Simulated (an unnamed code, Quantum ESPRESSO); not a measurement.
# Bands by layer and vacuum level of the (100) face of CsCl-type LaMg (slab La3Mg2), part 2 of 4

How far below the vacuum do the levels of the (100) face of CsCl-type LaMg (slab La3Mg2) lie, and where along the normal do they sit?

The unnamed code and Quantum ESPRESSO 7.5; DFT, PBEsol+U, plane-wave PAW, default files, scalar-relativistic (the session's first sound run).

So far, work function, upper face (eV): step 3 (relaxing the atoms) 2.56.

## 4. Bands by layer (continued)

A(k,E), middle over k along the path and E. Zero: Fermi level.

Values in eV⁻¹, 12 rows by 16 columns, each cell a mean:
```
0.81 0.86 1.49 1.30 1.00 0.49 0.26 0.31 0.72 1.14 1.09 0.98 0.48 0.71 0.88 0.80
0.42 0.36 0.54 0.96 0.74 0.57 0.71 0.70 0.76 1.11 1.34 1.28 0.83 0.73 0.42 0.43
0.30 0.27 0.34 0.58 0.80 0.75 0.66 0.69 0.69 0.57 0.69 0.87 1.18 0.48 0.28 0.30
0.41 0.58 0.97 1.08 0.89 0.91 0.94 0.92 0.80 0.64 0.49 0.39 0.43 0.78 0.59 0.41
0.91 0.75 0.41 0.24 0.37 0.24 0.19 0.21 0.40 0.45 0.37 0.24 0.37 0.48 0.72 0.90
0.40 0.54 0.45 0.22 0.13 0.27 0.33 0.32 0.17 0.15 0.41 0.71 0.67 0.69 0.59 0.40
0.41 0.31 0.33 0.43 0.24 0.15 0.13 0.14 0.19 0.43 0.42 0.27 0.21 0.17 0.27 0.41
0.05 0.04 0.04 0.10 0.35 0.33 0.21 0.27 0.38 0.18 0.05 0.04 0.04 0.04 0.04 0.05
0.02 0.02 0.02 0.02 0.05 0.17 0.31 0.24 0.08 0.03 0.02 0.02 0.02 0.02 0.02 0.02
0.01 0.01 0.01 0.01 0.02 0.02 0.03 0.03 0.02 0.01 0.01 0.01 0.01 0.01 0.01 0.01
0.01 0.01 0.01 0.01 0.01 0.01 0.01 0.01 0.01 0.01 0.01 0.01 0.01 0.01 0.01 0.01
0.01 0.01 0.01 0.01 0.01 0.01 0.01 0.01 0.01 0.01 0.01 0.01 0.01 0.01 0.01 0.01
```
Columns: k along the path (Å⁻¹) from 0 to 2.71; rows upwards: E (eV) from -7.7 to 2.34.

Peaks of A(k,E) at the labelled points: for each region the eleven nearest the zero at most, each over 6 % of that point's highest, and the highest may be left out; weight and spread sum the levels within three half widths or 0.3 eV, so near peaks share levels. Peaks of the spectral function, the first 40 of 65 rows:

```
point  weight on  E (eV)  A (1/eV)  weight near the peak  rms spread of levels (eV)
    M      total   -2.76     1.832                     1                          0
    M      total   -1.88     2.446                     4                      0.225
    M      total    -1.4     5.154                     4                      0.225
    M      total    -0.5     3.704                     3                      0.282
    M      total    0.08     2.183                     3                      0.282
    M      total     1.5     5.157                     3                      0.024
    M      total    2.28     4.873                     3                      0.063
    M        top   -2.74     0.395                 0.186                          0
    M        top   -1.88     1.049                 1.483                      0.245
    M        top    -1.4     1.759                 1.483                      0.245
    M        top    -0.5     1.593                  1.25                      0.273
    M        top    0.08      0.83                  1.25                      0.273
    M        top     1.5     2.074                 1.212                      0.025
    M        top     2.3     1.844                 1.111                       0.06
    M     middle   -2.76     1.044                 0.627                          0
    M     middle    -1.4     1.633                 1.033                      0.088
    M     middle    -0.5     0.516                 0.497                      0.299
    M     middle    0.08     0.521                 0.497                      0.299
    M     middle    1.48      1.01                 0.572                      0.015
    M     middle    2.26     1.187                 0.773                      0.066
    Γ      total   -4.48     1.696                     1                          0
    Γ      total   -3.44     1.749                     1                          0
    Γ      total   -2.24     1.795                     1                          0
    Γ      total   -0.54     5.821                     5                      0.249
    Γ      total    0.16     4.539                     4                       0.27
    Γ      total    1.24     3.725                     2                          0
    Γ      total       2     3.883                     3                      0.207
    Γ        top   -4.48     0.479                 0.274                          0
    Γ        top   -3.44     0.777                 0.456                          0
    Γ        top   -2.24     0.601                 0.329                          0
    Γ        top   -0.52     2.222                 1.759                      0.209
    Γ        top     0.2     1.794                  1.14                      0.092
    Γ        top    1.24     1.201                 0.621                          0
    Γ        top       2     1.668                 1.032                       0.12
    Γ     middle   -4.48     0.734                 0.451                          0
    Γ     middle   -3.44     0.192                 0.087                          0
    Γ     middle   -2.24     0.587                 0.341                          0
    Γ     middle   -0.58     1.402                 0.921                      0.077
    Γ     middle    0.04     1.115                  0.98                      0.283
    Γ     middle    1.22     1.273                 0.757                          0
```

The DOS has structure finer than the step of the table below, so its rows give means over 0.5 eV, whole bins alone (the curve runs from -19.3 to 2.08 eV). Peaks (eV: height): total -17.32: 25.0, -16.52: 13.3, 0.28: 9.74, 1.77: 9.85; La 5d -0.33: 6.44, 0.28: 7.61, 0.88: 5.75, 1.38: 7.36; La 6s -2.83: 0.773, -1.02: 1.71, 0.28: 0.760, 1.88: 0.803; Mg 3s -2.73: 1.89, -0.62: 0.295, 0.28: 0.335; La 6p* -2.73: 0.145, -0.33: 0.360, 0.28: 0.611, 1.88: 0.900.

* holds the states left over by the projection beside any projected weight of its own, shared among the starred shells. DOS against E, zero at the Fermi level; means over each step; 7 of 8 lines; values in states/eV/cell:

```
E (eV)    total    La 5d    La 6s   Mg 3s   La 6p*   Mg 3p*    La 4f
 -18.5        0        0        0       0        0        0        0
 -18.0  0.00515   1.6e-5   4.8e-6  7.8e-5        0        0   1.1e-6
 -17.5     10.4   0.0619   0.0370  0.0771        0   3.2e-5  0.00195
 -17.0     15.3    0.102   0.0628  0.0638        0   4.3e-5  0.00284
 -16.5     9.81   0.0774   0.0424  0.0384        0   3.4e-5  0.00218
 -16.0    0.496  0.00214  0.00100  3.8e-4        0   9.6e-7   1.2e-4
 -15.5        0        0        0       0        0        0        0
 -15.0        0        0        0       0        0        0        0
 -14.5        0        0        0       0        0        0        0
 -14.0        0        0        0       0        0        0        0
 -13.5        0        0        0       0        0        0        0
 -13.0        0        0        0       0        0        0        0
 -12.5        0        0        0       0        0        0        0
 -12.0        0        0        0       0        0        0        0
 -11.5        0        0        0       0        0        0        0
 -11.0        0        0        0       0        0        0        0
 -10.5        0        0        0       0        0        0        0
 -10.0        0        0        0       0        0        0        0
  -9.5        0        0        0       0        0        0        0
  -9.0        0        0        0       0        0        0        0
  -8.5        0        0        0       0        0        0        0
  -8.0        0        0        0       0        0        0        0
  -7.5        0        0        0       0        0        0        0
  -7.0        0        0        0       0        0        0        0
  -6.5        0        0        0       0        0        0        0
  -6.0        0        0        0       0        0        0        0
  -5.5        0        0        0       0        0        0        0
  -5.0   6.9e-4        0   4.5e-4  2.3e-4   8.2e-6        0        0
  -4.5    0.236  0.00242    0.149  0.0800  0.00416   1.8e-4   6.4e-5
  -4.0    0.554   0.0163    0.324   0.197   0.0162   5.0e-4   1.8e-4
  -3.5    0.905   0.0735    0.450   0.346   0.0338  0.00125   8.1e-4
  -3.0     2.25    0.607    0.660   0.892   0.0799  0.00447  0.00407
  -2.5     3.38     1.63    0.349    1.28   0.0948   0.0101   0.0101
  -2.0     1.28    0.651    0.368   0.222   0.0254  0.00805  0.00415
  -1.5     1.89     1.12    0.607  0.0762   0.0570   0.0270  0.00635
  -1.0     5.89     3.96     1.43   0.132    0.217    0.114   0.0354
  -0.5     6.84     5.36    0.763   0.188    0.308    0.172   0.0500
   0.0     6.09     5.07    0.370   0.142    0.293    0.169   0.0419
   0.5     7.27     5.79    0.587   0.137    0.434    0.253   0.0722
   1.0     6.21     4.97    0.450  0.0646    0.378    0.229    0.118
   1.5     8.77     6.97    0.448   0.205    0.570    0.356    0.230
```

Simulated valence spectra by photon energy, shown to 13 eV, since a deeper line would dwarf them at some energies; the 100 % can be that line's tail at the edge; this run's widths, added to any smearing of the DOS itself: Gaussian 0.2 eV, Lorentzian 0.05 eV plus 0.08 an eV of depth. Table of intensity by binding energy, zero at the Fermi level; values in % of the maximum within 13 eV:

```
binding energy (eV)  21.2 eV  150 eV  1486.7 eV  9251.7 eV
                 -1    0.788    1.35       1.33       2.86
                  0     41.4    40.2       41.5       40.7
                  1     65.1    72.1       69.8       92.6
                  2     13.5    18.9       16.6       26.1
                  3     10.9    25.6       16.9       32.5
                  4     1.17    6.73       4.04       13.4
                  5    0.322    1.95       1.68       5.60
                  6    0.167    1.57       1.57       5.46
                  7    0.106    1.68       1.75       6.31
                  8   0.0733    1.97       2.08       7.64
                  9   0.0541    2.42       2.58       9.58
                 10   0.0417    3.10       3.33       12.4
                 11   0.0331    4.18       4.50       16.9
                 12        -    5.97       6.46       24.3
```

Maxima picked by a test of local sharpness, so broad peaks and shoulders can be missing; peaks within 0.45 eV of a curve's cut are left out. Valence peaks, by row:

```
photon energy (eV)  binding energy (eV)  height (% of the maximum within 13 eV)  main shell  its share (%)
              21.2                  2.6                                   25.51       La 5d          96.74
              21.2                 0.35                                     100       La 5d          99.59
               150                17.05                                   249.8       La 5p          99.19
               150                 2.65                                   43.04       Mg 3s          45.06
               150                 0.35                                     100       La 5d          59.85
              1487                17.05                                     266       La 5p           99.6
              1487                 2.65                                   32.36       La 5d          72.95
              1487                 0.35                                     100       La 5d          94.83
              9252                17.05                                    1001       La 5p          99.84
              9252                  2.7                                   45.53       La 5d          42.14
              9252                  0.8                                     100       La 5d          61.24
              9252                  0.4                                   99.96       La 5d          78.43
```

The planar mean, electrostatic potential oscillates, so the rows of the table below give means over windows of 1.46 Å about each position, cut where the curve ends. Its maxima inside the range that stand out by 2 % of the span (Å: eV): 8.3: -2.30, 9.8: -1.92, 12.1: -1.92, 13.6: -2.30. Its minima: 7.3: -9.10, 9.1: -5.43, 11.0: -8.87, 12.9: -5.43, 14.6: -9.10.

From the Fermi level. Planar mean, electrostatic potential against z; means over each step:

```
z (Å)  planar mean, electrostatic potential (eV)
 0.73                                       2.58
 2.19                                       2.58
 3.65                                       2.53
 5.11                                       1.88
 6.57                                      -5.03
 8.03                                      -5.30
 9.49                                      -3.72
10.95                                      -7.78
12.41                                      -3.74
13.87                                      -5.20
15.33                                      -5.23
16.79                                       1.83
18.25                                       2.53
19.71                                       2.58
21.17                                       2.58
```

Shapes are the site's partial DOS without matrix elements, which overweights lines from ligand s bands. The intensity, Mg L2,3 by emission energy less the core level's binding energy, zero at the Fermi level; read off at these points:

```
emission energy less the core level's binding energy (eV)  intensity, Mg L2,3 (% of the unpolarised maximum)
                                                   -19.00                                              0.497
                                                   -18.50                                              0.853
                                                   -18.00                                               1.61
                                                   -17.50                                               2.69
                                                   -17.00                                               3.03
                                                   -16.50                                               2.30
                                                   -16.00                                               1.32
                                                   -15.50                                              0.721
                                                   -15.00                                              0.442
                                                   -14.50                                              0.305
                                                   -14.00                                              0.230
                                                   -13.50                                              0.186
                                                   -13.00                                              0.159
                                                   -12.50                                              0.143
                                                   -12.00                                              0.133
                                                   -11.50                                              0.130
                                                   -11.00                                              0.130
                                                   -10.50                                              0.135
                                                   -10.00                                              0.143
                                                    -9.50                                              0.156
                                                    -9.00                                              0.175
                                                    -8.50                                              0.201
                                                    -8.00                                              0.237
                                                    -7.50                                              0.288
                                                    -7.00                                              0.363
                                                    -6.50                                              0.481
                                                    -6.00                                              0.681
                                                    -5.50                                               1.09
                                                    -5.00                                               2.44
                                                    -4.50                                               8.44
                                                    -4.00                                               17.8
                                                    -3.50                                               33.9
                                                    -3.00                                               74.9
                                                    -2.62                                               99.1
                                                    -2.50                                               91.4
                                                    -2.00                                               30.7
                                                    -1.50                                               10.8
                                                    -1.00                                               14.0
                                                    -0.72                                               18.8
                                                    -0.50                                               16.4
                                                     0.00                                               4.54
                                                     0.50                                              0.673
                                                     1.00                                              0.407
```

Table of broadened DOS, unweighted empty DOS by E, zero at the Fermi level; read off at these points:

```
E (eV)  broadened DOS, unweighted empty DOS (states/eV/cell)
-0.925                                                3.9e-5
-0.825                                                3.0e-4
-0.725                                               0.00182
-0.625                                               0.00918
-0.525                                                0.0380
-0.425                                                 0.130
-0.325                                                 0.370
-0.225                                                 0.882
-0.125                                                  1.78
-0.025                                                  3.05
 0.075                                                  4.53
 0.175                                                  5.89
 0.275                                                  6.82
 0.375                                                  7.20
 0.475                                                  7.14
 0.575                                                  6.88
 0.675                                                  6.63
 0.775                                                  6.46
 0.875                                                  6.37
 0.975                                                  6.38
 1.075                                                  6.54
 1.175                                                  6.90
 1.275                                                  7.42
 1.375                                                  7.97
 1.475                                                  8.45
```

Recipe: projected DOS times atomic cross section and asymmetry factor (unpolarised light, 54.7° from the beam), occupied states only, Fermi edge at 20 K, a Lorentzian width of 0.05 eV growing by 0.08 eV per eV of binding energy, and a resolution of 0.2 eV. Each atom is damped by exp[−depth/(λ cos θ)], θ = 30° from the normal, λ from the universal curve. Curves are cut 10 eV under the photon energy, above any shell that the free atom's threshold puts out of reach, or at the lower edge of the window: 11.2 eV at 21.2 eV, 19.4 eV at 150 eV, 19.4 eV at 1486.7 eV and 19.4 eV at 9251.7 eV. A star in tables and legends marks shells that hold the states left over by the projection (1.6 % of the filled ones), a stand-in for orbitals that the files don't project on. Matrix elements of the solid and inelastic losses aren't modelled, nor non-dipole terms, which matter above 3 keV.

Share of each shell in the spectrum's area (%), by photon energy:

```
shell  21.2 eV  150 eV  1486.7 eV  9251.7 eV
La 6s      0.2     2.1        1.3        2.5
La 5p      0.0    78.6       81.7       92.9
La 5d     98.8    10.2       15.8        4.0
La 4f      0.1     5.3        0.2        0.0
Mg 3s      0.7     3.5        1.0        0.5
```

Measured cost: 9.2 s on 4 threads of Intel Xeon 6975P-C (Granite Rapids), shared host (unnamed code, SCF, states at listed k-points, fields at the nuclei and DOS, PBEsol+U, La3Mg2, 5 atoms, k-mesh 10×10×1, cutoff 420 eV).

[end of part 2 of 4]

[Logs are printed without paths, hosts, clocks, repeated set-up lines and the standing remarks that a program may print on its own settings, such as how far it seeks lower states.]

[Hosts, paths, dates, database ids (printed as entryN), source tags and the programs' standing remarks are cut or masked in the printed files.]

[Maps of the electrostatic potential energy from the unnamed code leave out the sawtooth potential of an applied field or a dipole correction, so their vacuum need not be flat; work functions include it.]
